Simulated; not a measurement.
# What other settings do to the phonons of HfC (Fm-3m), part 2 of 2

Aim: a phonon run on HfC (Fm-3m) at the usual settings, then tests of other inputs against it.

DFT PBEsol, scalar-relativistic, plane waves, PAW; PAW set soft_1.

So far, highest frequency on the path or at a solved wavevector (cm⁻¹): step 3 (the dispersion) 697.

The database entry behind the starting cell differs from later determinations by our own check (about 0.2 % long), so it need not match the best structure at ambient conditions.

**5. Test: Methfessel-Paxton smearing 0.05 eV**

The change under test: Methfessel-Paxton smearing 0.05 eV. Smearing changes how the states near the Fermi level or the gap screen a displacement. Against the base run the input also has a 2×2×2 q mesh.

This step: DFT PBEsol, scalar-relativistic, plane waves, PAW; PAW set soft_1.

input.yaml reads:

```yaml
crystal:
  lattice:
    - [0.0, 2.3035800805, 2.3035800805]
    - [2.3035800805, 0.0, 2.3035800805]
    - [2.3035800805, 2.3035800805, 0.0]
  atoms:
    - { symbol: Hf, position: [0.5, 0.5, 0.5] }
    - { symbol: C, position: [0.0, 0.0, 0.0] }
kpoints:
  mp_grid: { grid: [16, 16, 16] }
hamiltonian:
  xc: pbesol
  pseudopotentials: { kind: paw, paw: { folder: soft_1 }, xc_functional: pbe }
scf:
  occupations: { method: methfessel_paxton, width: 0.05 }
output:
  eigenvalues: true
phonons:
  method: dfpt
  qmesh: [2, 2, 2]
  temperatures: { t_max: 1000, t_step: 50 }
  qpath:
    path:
      - [[0.0, 0.0, 0.0], [0.5, 0.0, 0.5], [0.625, 0.25, 0.625]]
      - [[0.375, 0.375, 0.75], [0.0, 0.0, 0.0], [0.5, 0.5, 0.5], [0.5, 0.25, 0.75], [0.5, 0.0, 0.5]]
    npoints: 10
```

Started as:

```sh
dft run input.yaml --threads 4 --pin off --max-ram 10240MiB --backend cpu --events-out ev --progress --plain --runs-dir out
```

Numbers of over 12 decimals in the logs are rounded to 6 here.

Log:

```text
[...]
Crystal: 2 atoms, lattice volume = 24.448 Å³
Basis set: ecut = 420 eV, 531 PW (Γ), exchange–correlation on 48×48×48 points (8 copies of the dense FFT grid, shifted against one another)
Bands: 19, of which v1, the nominal top of the filled ones, is band 15 counted from 1 (14 counted from 0)
Symmetry: 48 space group operations
k-points: 145 of 4096
[...]
SCF iter   1: F=—  HF=-15848.059265 eV  |F-HF|=—  |Δ(HF+E_count)|=         —  Δρ=8.68e-2  dr2=2.49e0  ethr=3.10e-3  ⟨swp⟩=5.3  Hψ=12428  notcnv=0
[...]
SCF iter  11: F=-15847.481024 eV  HF=-15847.481024 eV  |F-HF|=7.28e-12  |Δ(HF+E_count)|=  1.27e-11  S|Δr|=    0.00e0  Δρ=5.56e-8  dr2=4.06e-13  ethr=1.00e-12  ⟨swp⟩=7.8  Hψ=16126  notcnv=0
SCF 1 converged in 11 iterations: F = -15847.481024 eV  dr2 = 4.06e-13
[...]
SCF iter   2: F=-15847.481024 eV  HF=-15847.481024 eV  |F-HF|=9.09e-12  |Δ(HF+E_count)|=   4.49e-7  S|Δr|=    0.00e0  Δρ=8.01e-8  dr2=6.23e-13  ethr=1.00e-12  ⟨swp⟩=8.9  Hψ=16148  notcnv=0
SCF 2 converged in 2 iterations: F = -15847.481024 eV  dr2 = 6.23e-13
[...]
SCF converged after 11 iterations
[...]
Free energy (F): -15847.481024 eV
[...]
Internal energy: -15847.480799 eV  (E = F + TS)
E sigma→0 (E₀):  -15847.480968 eV
Entropy (-TS):   -0.000226 eV (-0.113 meV/atom)
Fermi energy:    18.986282 eV
[...]
--- Band table (eV; the first three rows and the last of 145) ---
  k-point 0: bands = [... 11 lower, 8.1601, 20.0864, 20.0864, 20.0864, 20.3109, 20.3109, 20.3109, 22.4062]
  k-point 1: bands = [... 11 lower, 8.1602, 19.2643, 19.5204, 19.5204, 20.5588, 20.5588, 20.8876, 22.9341]
  k-point 2: bands = [... 11 lower, 8.1605, 18.1862, 18.6821, 18.6821, 20.9027, 20.9027, 21.3310, 24.0446]
  k-point 144: bands = [... 11 lower, 9.3794, 15.9305, 16.2262, 16.2262, 22.7171, 22.7171, 25.9109, 26.2531]
[...]
ASR residual: 3.027e-5 → 0.000e0 eV/Å²; symmetrization residual: 7.789e-7 eV/Å²
  ASR residual per site (eV/Å²): 3.03e-5 1.46e-5
  Γ frequencies (cm⁻¹): 0.00 0.00 0.00 454.31 454.31 454.31
--- Phonons (arbitrary-q DFPT): 3 irreducible q on the 2×2×2 mesh ---
[...]
interpolated dispersion: 62 rows × 6 modes
[...]
```

Run time: 54 s. Hardware: 4 threads of Arm Neoverse V2, shared host; peak memory 1.6 GiB.

Numbers from this step:

| Quantity | Value |
| --- | --- |
| sum-rule residual before enforcement | 3.03e-5 eV/Å² |
| mean frequency | 361.9 cm⁻¹ |
| Debye temperature (second moment) | 772 K |
| logarithmic mean frequency | 297.1 cm⁻¹ |
| highest optical mode at the zone centre (no LO-TO term) | 454.3 cm⁻¹ |
| lowest optical zone-centre mode | 454.3 cm⁻¹ |
| lowest mode on the q mesh (acoustic modes at Γ apart) | 137.6 cm⁻¹ |
| zero-point energy per atom | 67.3 meV |
| heat capacity at 300 K | 18.88 J/(mol atoms K) |
| vibrational entropy at 300 K | 19.64 J/(mol atoms K) |
| edges of the widest gap between branches, on path and mesh | 242.5, 454.3 cm⁻¹ |

Frequencies (cm⁻¹) solved at each irreducible wavevector; negative means imaginary. Frequencies by wavevector, by row:

```tsv
q in reciprocal lattice units	star	mode 1	mode 2	mode 3	mode 4	mode 5	mode 6
0 0 0	1	0	0	0	454.3	454.3	454.3
0 0 -0.5	4	137.6	137.6	242.5	559.5	559.5	696.6
0 -0.5 -0.5	3	155	155	197.6	506.7	506.7	586.5
```

Patterns of degenerate modes are one choice out of their space. Modes at Γ, with each element's share of the kinetic energy:

```tsv
mode	frequency (cm⁻¹)	symmetry	Hf %	C %
1	0.0	acoustic	94	6
2	0.0	acoustic	94	6
3	0.0	acoustic	94	6
4	454.3	T1u	6	94
5	454.3	T1u	6	94
6	454.3	T1u	6	94
```

With Methfessel-Paxton smearing 0.05 eV the modes at Γ move by up to 1.7 cm⁻¹.

**6. Test: symmetry off**

The change under test: symmetry off. The result should not change, only the cost. Against the base run the input also has no q mesh.

input.yaml, the sections that differ from step 5:

```yaml
crystal:
  lattice:
    - [0.0, 2.3035800805, 2.3035800805]
    - [2.3035800805, 0.0, 2.3035800805]
    - [2.3035800805, 2.3035800805, 0.0]
  atoms:
    - { symbol: Hf, position: [0.5, 0.5, 0.5] }
    - { symbol: C, position: [0.0, 0.0, 0.0] }
  symmetry: { detect: false }
scf:
  occupations: { method: methfessel_paxton, width: 0.2 }
phonons:
  method: dfpt
# kpoints, hamiltonian, output: as in step 5
```

Log:

```text
[...]
Crystal: 2 atoms, lattice volume = 24.448 Å³
Basis set: ecut = 420 eV, 531 PW (Γ), exchange–correlation on 48×48×48 points (8 copies of the dense FFT grid, shifted against one another)
Bands: 19, of which v1, the nominal top of the filled ones, is band 15 counted from 1 (14 counted from 0)
Symmetry: 1 space group operations
k-points: 2052 of 4096 (time reversal used)
[...]
SCF iter   1: F=—  HF=-15848.059567 eV  |F-HF|=—  |Δ(HF+E_count)|=         —  Δρ=8.68e-2  dr2=2.49e0  ethr=3.10e-3  ⟨swp⟩=4.8  Hψ=169230  notcnv=0
[...]
SCF iter  11: F=-15847.482024 eV  HF=-15847.482024 eV  |F-HF|=3.64e-12  |Δ(HF+E_count)|=  5.46e-12  S|Δr|=    0.00e0  Δρ=4.87e-8  dr2=3.41e-13  ethr=1.00e-12  ⟨swp⟩=7.7  Hψ=232051  notcnv=0
SCF 1 converged in 11 iterations: F = -15847.482024 eV  dr2 = 3.41e-13
[...]
SCF converged after 11 iterations
[...]
Free energy (F): -15847.482024 eV
[...]
Internal energy: -15847.481152 eV  (E = F + TS)
E sigma→0 (E₀):  -15847.481806 eV
Entropy (-TS):   -0.000872 eV (-0.436 meV/atom)
Fermi energy:    18.986592 eV
[...]
--- Band table (eV; the first three rows and the last of 2052) ---
  k-point 0: bands = [... 11 lower, 8.1600, 20.0866, 20.0866, 20.0866, 20.3109, 20.3109, 20.3109, 22.4061]
  k-point 1: bands = [... 11 lower, 8.1601, 19.2644, 19.5206, 19.5206, 20.5588, 20.5588, 20.8876, 22.9341]
  k-point 2: bands = [... 11 lower, 8.1604, 18.1863, 18.6822, 18.6822, 20.9026, 20.9026, 21.3310, 24.0446]
  k-point 2051: bands = [... 11 lower, 10.6602, 12.6630, 15.8680, 15.8680, 24.4025, 24.4025, 24.8876, 25.6609]
[...]
k mesh reduced under 1 symmetry operation, with k and −k counted as one. Each operation leaves every solved perturbation unchanged. A smaller set is not used because the run's symmetry group and k mesh have no further operation
  ASR residual: 1.816e-5 → 0.000e0 eV/Å²; symmetrization residual: 9.860e-7 eV/Å²
  ASR residual per site (eV/Å²): 1.82e-5 1.32e-5
  Γ frequencies (cm⁻¹): 0.00 0.00 0.00 452.57 452.57 452.57
[...]
```

It took 2.6 min on 4 threads; peak memory 3 GiB.

This step gave:

| Item | Value |
| --- | --- |
| sum-rule residual before enforcement | 1.82e-5 eV/Å² |
| highest optical mode at the zone centre (no LO-TO term) | 452.6 cm⁻¹ |
| lowest optical zone-centre mode | 452.6 cm⁻¹ |

Patterns of degenerate modes are one choice out of their space. Modes at Γ, with each element's share of the kinetic energy:

```tsv
mode	frequency (cm⁻¹)	symmetry	Hf %	C %
1	0.0	acoustic	94	6
2	0.0	acoustic	94	6
3	0.0	acoustic	94	6
4	452.6	T1u	6	94
5	452.6	T1u	6	94
6	452.6	T1u	6	94
```

With symmetry off the modes at Γ move by less than 0.1 cm⁻¹.

**7. Outcome**

| Quantity | Value |
| --- | --- |
| highest optical mode at the zone centre (no LO-TO term), base | 453 cm⁻¹ |
| lowest optical zone-centre mode, base | 453 cm⁻¹ |
| highest optical mode at the zone centre (no LO-TO term), Methfessel-Paxton smearing 0.05 eV | 454 cm⁻¹ |
| lowest optical zone-centre mode, Methfessel-Paxton smearing 0.05 eV | 454 cm⁻¹ |
| highest optical mode at the zone centre (no LO-TO term), symmetry off | 453 cm⁻¹ |
| lowest optical zone-centre mode, symmetry off | 453 cm⁻¹ |

What this shows: Of the tests that ran, the largest move (1.7 cm⁻¹) comes with Methfessel-Paxton smearing 0.05 eV. With a path without a q mesh the run was refused at the start: a path without a q mesh. With Methfessel-Paxton smearing 0.05 eV the modes at Γ move by up to 1.7 cm⁻¹. With symmetry off the modes at Γ move by less than 0.1 cm⁻¹. With no gap, or one that is small against the smearing, the frequencies hang on the k mesh and the smearing, most of all near Kohn anomalies. Spin-orbit coupling is left out, which can matter for the heavy elements here. The PAW files were made for PBE and serve the other functionals too. These are harmonic frequencies at zero temperature: anharmonic shifts, linewidths and thermal expansion are left out.

[Logs are printed without paths, hosts, clocks, repeated set-up lines and the standing remarks that a program may print on its own settings, such as how far it seeks lower states.]

[Hosts, paths, dates, database ids (printed as entryN), source tags and the programs' standing remarks are cut or masked in the printed files.]
